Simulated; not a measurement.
# V_C in SiC (F-43m), charge +2

How does the lattice of SiC (F-43m) respond to V_C at charge +2, and which states lie at the filling edge? The model is a cell of 96 host atoms with 1 C taken out.

Program: an electronic-structure code. Level of theory: plane-wave PAW DFT, r2SCAN; relaxation and single points of a defect supercell at fixed charge in a uniform background. Results are calculated unless marked as measured.

## 1. Set-up

The cell holds 95 atoms: 48 Si and 47 C. Its edges and angles: a = 9.242 Å, b = 12.322 Å, c = 12.322 Å, α = 60.0°, β = 60.0°, γ = 60.0°. It derives from SiC (space group F-43m). Nearest the centre at fractional (0.417, 0.562, 0.562): Si84 at 1.89 Å, Si54 at 1.89 Å, Si60 at 1.89 Å, Si53 at 1.89 Å, C77 at 3.08 Å, C85 at 3.08 Å, C48 at 3.08 Å, C46 at 3.08 Å. The cell carries charge +2.

Screening for the image-charge correction: ε∞ = 7.06, ε0 = 10.43, computed on the host (DFPT, PBEsol, on the r2SCAN cell), and a cell off the functional's own equilibrium shifts the ionic part.

The cell's shortest repeat is 9.2 Å.

## 2. Relaxation, r2SCAN

Each atom starts 0.05 Å or so off its site in a random direction: a symmetric start keeps its symmetry, and would miss off-centre moves and Jahn–Teller distortions. Forces are taken at one point at (¼, ¼, ¼). The cell holds 2 electrons fewer than the neutral one, with a uniform background that keeps it neutral on the whole.

Contents of qp2.relax/input.yaml:

```yaml
crystal:
  lattice:
    - [0.0, 2.17829624, 2.17829624]
    - [2.17829624, 0.0, 2.17829624]
    - [2.17829624, 2.17829624, 0.0]
  atoms:
    - { symbol: Si, position: [0.0, 0.0, 0.0] }
    - { symbol: C, position: [0.25, 0.25, 0.25] }
  supercell: [3, 4, 4]
  defects: [{ vacancy: 53 }]
total_charge: 2
basis:
  ecutwfc: 500
  xc_grid: 2
hamiltonian:
  xc: r2scan
  pseudopotentials: { kind: paw, paw: { folder: soft_1 } }
kpoints:
  mp_grid: { grid: [1, 1, 1], shift: [0.25, 0.25, 0.25] }
scf:
  occupations: { method: fixed }
  max_iter: 100
output:
  forces: true
  charged_corrections: { epsilon: 7.06, static_epsilon: 10.43 }
relax:
  f_tol: 0.02
  max_steps: 80
  random_displacement: { amplitude: 0.05, seed: 7934 }
checkpoint:
  write: "../qp2.relax.run"
  compress: false
  write_wavefunctions: true
  write_every: 100000
```

On the command line:

```sh
dft run input.yaml --threads 4 --pin off --max-ram 15073MiB --backend cpu --events-out ev --progress --plain --runs-dir out
```

Numbers of over 12 decimals in the logs are rounded to 6 here.

Output:

```text
[... repeated set-up lines and file paths are left out, and long positions are rounded to six places ...]
Engine: dft, aarch64-unknown-linux-gnu
Pseudopotentials: kind: paw
Pseudopotential: Si, paw, valence charge 4, recommended cutoff 500 eV (meta_gga), soft_1/Si.paw
Pseudopotential: C, paw, valence charge 4, recommended cutoff 500 eV (meta_gga), soft_1/C.paw
Functional definition: r2SCAN
  parameter k0 = 0.174
  parameter k1 = 0.065
  parameter a1 = 4.9479
  exchange = r2scan_x(k0 = k0, k1 = k1, a1 = a1)
  correlation = r2scan_c
Crystal: 95 atoms, lattice volume = 992.252 Å³
Basis set: ecut = 500 eV, 25191 PW (Γ), exchange–correlation on 144×180×180 points (8 copies of the dense FFT grid, shifted against one another)
Bands: 284, of which v1, the nominal top of the filled ones, is band 189 counted from 1 (188 counted from 0)
Symmetry: 1 space group operations
k-points: 1
Non-local potential: Si, projectors of the file, l = 0: 2, l = 1: 2, l = 2: 1
Non-local potential: C, projectors of the file, l = 0: 2, l = 1: 2, l = 2: 1
PAW form: soft (Blöchl's): semilocal exchange-correlation on the pseudo side does not see the compensation charge
PAW frozen core: Si, regenerated for the run's functional (the file was generated under x = pbe(κ = 0.804, μ = 0.219515), c = pbe(β = 0.066725))
PAW frozen core: C, regenerated for the run's functional (the file was generated under x = pbe(κ = 0.804, μ = 0.219515), c = pbe(β = 0.066725))
PAW one-centre angular grid: Si, 302 points (default); XC on 160 Gauss nodes
PAW one-centre angular grid: C, 302 points (default); XC on 219 of its mesh's 2255 points in the sphere
Initial density: superposition of atomic densities (chi_scale 0.1, normalization cell, long waves kept (reshape's long-wave potential 0.10 eV rms))
Initial wavefunctions: pseudopotential atomic-orbital guess
Functional: x = r2scan, c = r2scan; τ floored in thin density (d = 2e-4 eV/Å³)
SCF iter   1: F=—  HF=-42602.269306 eV  |F-HF|=—  |Δ(HF+E_count)|=         —  Δρ=1.36e-1  dr2=2.34e2  dr2_τ=2.49e1  ethr=3.10e-3  ⟨swp⟩=5.0  Hψ=977  notcnv=0  defer=92
preconditioner: auto → Resta (q_TF=auto, 2.323 Å⁻¹)  ε∞=3.9  [insulator: Δε(μ)=3.245 eV  Ē_g=13.531 eV  n_scr=206 (ndim 8)  ℏωp=22.9 eV  f_vac=0.000  ε∞_Penn≈3.9]
SCF iter   2: F=—  HF=-42543.419840 eV  |F-HF|=—  |Δ(HF+E_count)|=    5.88e1  Δρ=4.93e-2  dr2=2.28e1  dr2_τ=2.68e0  ethr=3.10e-3  ⟨swp⟩=4.0  Hψ=592  notcnv=0  defer=92
SCF iter   3: F=—  HF=-42544.721098 eV  |F-HF|=—  |Δ(HF+E_count)|=    1.30e0  Δρ=1.90e-2  dr2=2.34e0  dr2_τ=7.55e-2  ethr=3.10e-3  ⟨swp⟩=3.0  Hψ=446  notcnv=0  defer=93
SCF iter   4: F=—  HF=-42545.213795 eV  |F-HF|=—  |Δ(HF+E_count)|=   4.93e-1  Δρ=1.79e-3  dr2=3.49e-2  dr2_τ=2.95e-3  ethr=6.20e-4  ⟨swp⟩=3.0  Hψ=384  notcnv=0  defer=93
SCF iter   5: F=—  HF=-42545.215302 eV  |F-HF|=—  |Δ(HF+E_count)|=   1.51e-3  Δρ=4.99e-4  dr2=3.51e-3  dr2_τ=2.34e-4  ethr=9.24e-6  ⟨swp⟩=3.0  Hψ=339  notcnv=0  defer=93
SCF iter   6: F=—  HF=-42545.214946 eV  |F-HF|=—  |Δ(HF+E_count)|=   3.56e-4  Δρ=1.33e-4  dr2=1.41e-4  dr2_τ=1.10e-5  ethr=9.28e-7  ⟨swp⟩=2.0  Hψ=392  notcnv=0  defer=93
SCF iter   7: F=—  HF=-42545.215012 eV  |F-HF|=—  |Δ(HF+E_count)|=   6.59e-5  Δρ=3.92e-5  dr2=1.81e-5  dr2_τ=1.83e-6  ethr=3.72e-8  ⟨swp⟩=2.0  Hψ=382  notcnv=0  defer=93
SCF iter   8: F=-42545.215011 eV  HF=-42545.215012 eV  |F-HF|=3.72e-7  |Δ(HF+E_count)|=   3.66e-7  Δρ=9.44e-6  dr2=1.18e-6  dr2_τ=1.10e-7  ethr=2.65e-9  ⟨swp⟩=4.0  Hψ=808  notcnv=0
SCF 1 converged in 8 iterations: F = -42545.215011 eV  dr2 = 1.18e-6
  greatest PAW one-centre occupation: 0.668 electrons in one spin orbital (limit 2), on the C atom at site 51 (counted from 0), in its partial waves of l = 0
relax step   1: F+E_penalty+E_count = -42545.21501143 eV  Δ(F+E_penalty+E_count) = +0.000e0 eV  max|allowed force component| = 3.042e0 eV/Å  Δτ_max = 0.0000 Å  (8 SCF iters, dr2 threshold 1.00e-5 eV, accepted)
[... the SCF cycles and remarks between the steps are left out from here to the last step ...]
relax step   2: F+E_penalty+E_count = -42548.24864071 eV  Δ(F+E_penalty+E_count) = -3.034e0 eV  max|allowed force component| = 1.315e0 eV/Å  Δτ_max = 0.1460 Å  (6 SCF iters, dr2 threshold 1.00e-4 eV, accepted)
relax step   3: F+E_penalty+E_count = -42549.22164247 eV  Δ(F+E_penalty+E_count) = -9.730e-1 eV  max|allowed force component| = 1.211e-1 eV/Å  Δτ_max = 0.0564 Å  (5 SCF iters, dr2 threshold 1.00e-4 eV, accepted)
relax step   4: F+E_penalty+E_count = -42549.22509524 eV  Δ(F+E_penalty+E_count) = -3.453e-3 eV  max|allowed force component| = 6.057e-2 eV/Å  Δτ_max = 0.0098 Å  (5 SCF iters, dr2 threshold 9.16e-7 eV, accepted)
SCF iter   1: F=—  HF=-42549.227186 eV  |F-HF|=—  |Δ(HF+E_count)|=         —  Δρ=2.40e-4  dr2=1.06e-3  dr2_τ=6.85e-4  ethr=3.15e-6  ⟨swp⟩=5.0  Hψ=464  notcnv=0  defer=93
SCF iter   2: F=—  HF=-42549.227037 eV  |F-HF|=—  |Δ(HF+E_count)|=   1.49e-4  Δρ=1.24e-4  dr2=1.91e-4  dr2_τ=1.07e-6  ethr=2.80e-7  ⟨swp⟩=2.0  Hψ=434  notcnv=0  defer=93
SCF iter   3: F=—  HF=-42549.226973 eV  |F-HF|=—  |Δ(HF+E_count)|=   6.39e-5  Δρ=2.33e-5  dr2=4.88e-6  dr2_τ=2.36e-7  ethr=5.06e-8  ⟨swp⟩=2.0  Hψ=362  notcnv=0  defer=91
SCF iter   4: F=—  HF=-42549.226254 eV  |F-HF|=—  |Δ(HF+E_count)|=   7.20e-4  Δρ=6.41e-6  dr2=3.32e-7  dr2_τ=2.17e-8  ethr=1.29e-9  ⟨swp⟩=2.0  Hψ=371  notcnv=0  defer=91
SCF iter   5: F=-42549.226254 eV  HF=-42549.226254 eV  |F-HF|=8.71e-9  |Δ(HF+E_count)|=   1.30e-7  Δρ=1.56e-6  dr2=2.61e-8  dr2_τ=3.80e-9  ethr=2.65e-11  ⟨swp⟩=5.0  Hψ=863  notcnv=0
SCF 5 converged in 5 iterations: F = -42549.226254 eV  dr2 = 2.61e-8
relax step   5: F+E_penalty+E_count = -42549.22625381 eV  Δ(F+E_penalty+E_count) = -1.159e-3 eV  max|allowed force component| = 4.198e-3 eV/Å  Δτ_max = 0.0033 Å  (5 SCF iters, accepted)
NSCF: frozen V_eff on 1 k-points
the band table was solved once a step of the walk had ended and its energy, with any forces and stress, was formed, with the checks that follow a solve (1549 applications of the Hamiltonian). They found nothing against the state; [...]
iter 1 solved again at ethr=6.87e-12 eV; its pass at ethr=3.10e-3 eV (dr2=2.60e-8 eV) is discarded
SCF iter   1: F=—  HF=-42549.226254 eV  |F-HF|=—  |Δ(HF+E_count)|=         —  Δρ=1.56e-6  dr2=2.62e-8  dr2_τ=3.81e-9  ethr=6.87e-12  ⟨swp⟩=1.0  Hψ=790  notcnv=0
SCF iter   2: F=-42549.226254 eV  HF=-42549.226254 eV  |F-HF|=2.12e-9  |Δ(HF+E_count)|=  8.44e-10  Δρ=6.76e-7  dr2=3.82e-9  dr2_τ=2.81e-10  ethr=6.87e-12  ⟨swp⟩=3.0  Hψ=665  notcnv=0
SCF 6 converged in 2 iterations: F = -42549.226254 eV  dr2 = 3.82e-9
NSCF: frozen V_eff on 1 k-points
the band table was solved once a step of the walk had ended and its energy, with any forces and stress, was formed, with the checks that follow a solve (903 applications of the Hamiltonian). They found nothing against the state; [...]
SCF converged after 2 iterations
Free energy (F): -42549.226254 eV
Harris-Foulkes:  -42549.226254 eV  (|F-HF|=2.12e-9)
Internal energy: -42549.226254 eV  (E = F + TS)
E sigma→0 (E₀):  -42549.226254 eV
Fermi energy:    9.191962 eV
--- Per-component energies (eV) ---
  E_band       = 1171.033278
  E_kinetic    = 6289.813316
  E_local      = -4692.415426  (includes V_loc(G=0)·N_el)
  E_nonlocal   = 2080.987103
  E_hartree    = 1614.566846
  E_xc         = -4796.208447
  E_vxc        = -5553.998054  (∫ρ·V_xc dr)
  E_paw        = -29652.546583  (= ΣΔE_a)
  E_vpaw       = -440.371991  (= ΣTr[D̂ρ^β])
  E_aug_tail   = 0.000698  (compensation charges beyond the density's cutoff)
  E_vtau       = 257.883235  (kinetic-family band-sum trace: ∫τ·v_τ [+ j·A + Jᵃ·Aᵃ] dr)
  E_ewald      = -13388.590599
  E_core_change = -4.833161  (= ΣΔE_core)
  E_smearing   = -0.000000  (= −TS)
  E_closure    = -0.000000  (closes the sum)
  E_deformation_potential = 35.909917  (in the stress; not in F)
  Σ components = -42549.226254   (vs F -42549.226254, Δ=0.00e0)
--- Forces (eV/Å), atoms counted from 1 ---
  atom   1  Si     0.00198126    -0.00021610    -0.00053277
  atom   2  C     -0.00102504    -0.00003325     0.00034632
  [... 43 atoms left out ...]
  atom  46  C     -0.00066503     0.00079834     0.00086775
  [... 5 atoms left out ...]
  atom  52  C     -0.00221656    -0.00088252    -0.00158446
  atom  53  Si    -0.00060892    -0.00039099    -0.00053968
  atom  54  Si     0.00350856     0.00290582    -0.00374964
  [... 4 atoms left out ...]
  atom  59  C     -0.00068451    -0.00108549     0.00133499
  atom  60  Si    -0.00136448     0.00156233    -0.00078988
  [... 16 atoms left out ...]
  atom  77  C     -0.00094759     0.00088917     0.00055760
  [... 5 atoms left out ...]
  atom  83  C     -0.00398693     0.00229711     0.00324035
  atom  84  Si     0.00200686    -0.00244575    -0.00436159
  atom  85  C     -0.00084491     0.00264344     0.00210131
  [... 10 atoms left out ...]
  max |Σ_I F_I| component: 1.91e-2 eV/Å
--- Charged-cell corrections in eV (Makov–Payne, q = +2.000 e, ε = 10.430) ---
  F (periodic)     = -42549.226254  (uncorrected; the corrections below are reported, never added to it)
  E_corr1          = +0.788711  (monopole, q²α_M/2εL)
  F Makov-Payne    = -42548.437543  (F + E_corr1; no measured alignment; for a localised charge, not one spread in a band: unchecked)
  no potential alignment in this run, which stands beside a crystal: run the host's input off dft write-host-input, and read the two finished runs by dft place-levels (neither reads a slab, a wire or a sheet, whose cell leaves a vacuum)
--- Band table (eV) ---
  k-point 0: bands = ["-6.7595", "-5.9469", "-5.7055", "-5.6537", [... 276 left out ...] "17.8603", "17.8668", "17.9216", "17.9306"]
--- Relaxed structure (5 steps of the walk, 5 accepted, 0 SCFs on fresh bases) ---
  F+E_penalty+E_count = -42549.22625381 eV   max|allowed force component| = 4.198e-3 eV/Å
  atoms:
    - { symbol: Si, position: [-0.000688, 0.000413, -0.000239] }
    - { symbol: C, position: [0.082682, 0.062897, 0.062246] }
    [... 43 atoms left out ...]
    - { symbol: C, position: [0.417836, 0.312599, 0.562989] }
    [... 5 atoms left out ...]
    - { symbol: C, position: [0.417841, 0.563649, 0.311949] }
    - { symbol: Si, position: [0.328521, 0.496236, 0.495588] }
    - { symbol: Si, position: [0.327186, 0.495804, 0.762281] }
    [... 4 atoms left out ...]
    - { symbol: C, position: [0.416834, 0.811753, 0.311989] }
    - { symbol: Si, position: [0.327115, 0.763079, 0.495110] }
    [... 16 atoms left out ...]
    - { symbol: C, position: [0.746736, 0.313257, 0.563011] }
    [... 5 atoms left out ...]
    - { symbol: C, position: [0.746706, 0.563674, 0.312610] }
    - { symbol: Si, position: [0.681291, 0.496487, 0.495831] }
    - { symbol: C, position: [0.746544, 0.563889, 0.563232] }
    [... 10 atoms left out ...]
```

The job ended after 1.7 min (4 threads of Arm Neoverse V2, shared host; peak memory 2.5 GiB).

Step by step:

| step | energy less that of the first step (eV) | largest force component (eV/Å) |
| --- | --- | --- |
| 1 | 0.0000 | 3.0423 |
| 2 | -3.0336 | 1.3148 |
| 3 | -4.0066 | 0.1211 |
| 4 | -4.0101 | 0.0606 |
| 5 | -4.0112 | 0.0042 |

The atoms that moved most (Å, from the sites as typed, ahead of the random displacement, the mean shift of all atoms taken out):

```
atom      dx      dy      dz  length
Si60   0.070  -0.076   0.075   0.128
Si54   0.069   0.074  -0.075   0.126
Si84  -0.068   0.066   0.066   0.116
Si53  -0.073  -0.063  -0.063   0.115
Si37   0.013  -0.015   0.012   0.023
Si49   0.013   0.012  -0.015   0.023
 C52   0.004   0.010   0.019   0.022
 C46   0.004   0.019   0.010   0.022
```

The largest force component ends at 0.0042 eV/Å, within the tolerance of 0.02 eV/Å. The energy fell by 4.01 eV, counted from the randomly displaced start.

Neighbours of the ideal centre at the end:

| atom | distance (Å) |
| --- | --- |
| Si84 | 1.997 |
| Si53 | 2.005 |
| Si54 | 2.010 |
| Si60 | 2.018 |
| C77 | 3.061 |
| C85 | 3.062 |
| C83 | 3.065 |
| C55 | 3.067 |
| C24 | 3.071 |
| C46 | 3.071 |
| C48 | 3.071 |
| C61 | 3.071 |
| C30 | 3.075 |
| C52 | 3.075 |
| C22 | 3.078 |
| C59 | 3.079 |

(Part 1 of 2 ends here.)

[Logs are printed without paths, hosts, clocks, repeated set-up lines and the standing remarks that a program may print on its own settings, such as how far it seeks lower states.]

[Hosts, paths, dates, database ids (printed as entryN), source tags and the programs' standing remarks are cut or masked in the printed files.]

[A defect's name tells the site on which it was built; relaxed atoms can leave that site.]

[For some hosts the program warned that the k-mesh of the response run may be too coarse for force constants and the static dielectric constant; such warnings are not shown here.]
